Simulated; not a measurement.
Consider GaS (layers cut from the bulk crystal).

The cell holds 4 atoms: 2 S and 2 Ga. Cell: a = 3.592 Å, b = 3.592 Å, c = 32.500 Å, α = 90.0°, β = 90.0°, γ = 120.0°. It derives from GaS. Vacuum lies along c.

```xyz
4
Lattice="3.5917 0.0000 0.0000 -1.7958 3.1105 0.0000 0.0000 0.0000 32.5000" Properties=species:S:1:pos:R:3
S     1.7958    1.0368   13.9325
Ga    0.0000    2.0737   15.0250
Ga    0.0000    2.0737   17.4750
S     1.7958    1.0368   18.5675
```

The structure was relaxed with PBE-D3(BJ). At the settings of the band run the largest force is still 0.08 eV/Å. The runs that relaxed it are not among those shown.

Gaps computed with an electronic-structure code without a self-energy: PBE 2.54 eV.

**Question.** Estimate the G0W0@PBE gap with 6×6×1 mesh, 291 empty bands, screening to 50 eV, PAW set soft_1 files.

About 3.78 eV: on its mesh the run moves the gap from 2.54 eV by +1.24 eV. Bands and cutoff are finite, so the gap is not at the basis limit. The miss can reach some tenths of an eV and take either sign; the mesh is an error of its own. The mesh in the plane is coarse for a sheet; gap and any exciton binding can still move on denser ones. The many-body steps are scalar-relativistic: spin-orbit coupling is not in them.

What the underlying runs cost (PBE, GaS, 4 atoms, k-mesh 6×6×1, cutoff 420 eV), all on 4 threads of Arm Neoverse V2, shared host:

| run | empty bands | screening cutoff | frequencies | wall time |
| --- | --- | --- | --- | --- |
| SCF and bands | – | – | – | 4.7 s |
| G0W0 | 291 | 50 eV | contour deformation | 2 min |

[Paths, hosts, dates, memory and timing lines, banners, echoed tables and standing remarks are left out of the program output.]

[Logs are printed without paths, hosts, clocks, repeated set-up lines and the standing remarks that a program may print on its own settings, such as how far it seeks lower states.]

[Runs of the session that timed out or met a known fault of the program may be left out.]

[Cells called generated may have been cut or substituted from an entry of the Crystallography Open Database or the Materials Project.]

[Hosts, paths, dates, database ids (printed as entryN), source tags and the programs' standing remarks are cut or masked in the printed files.]
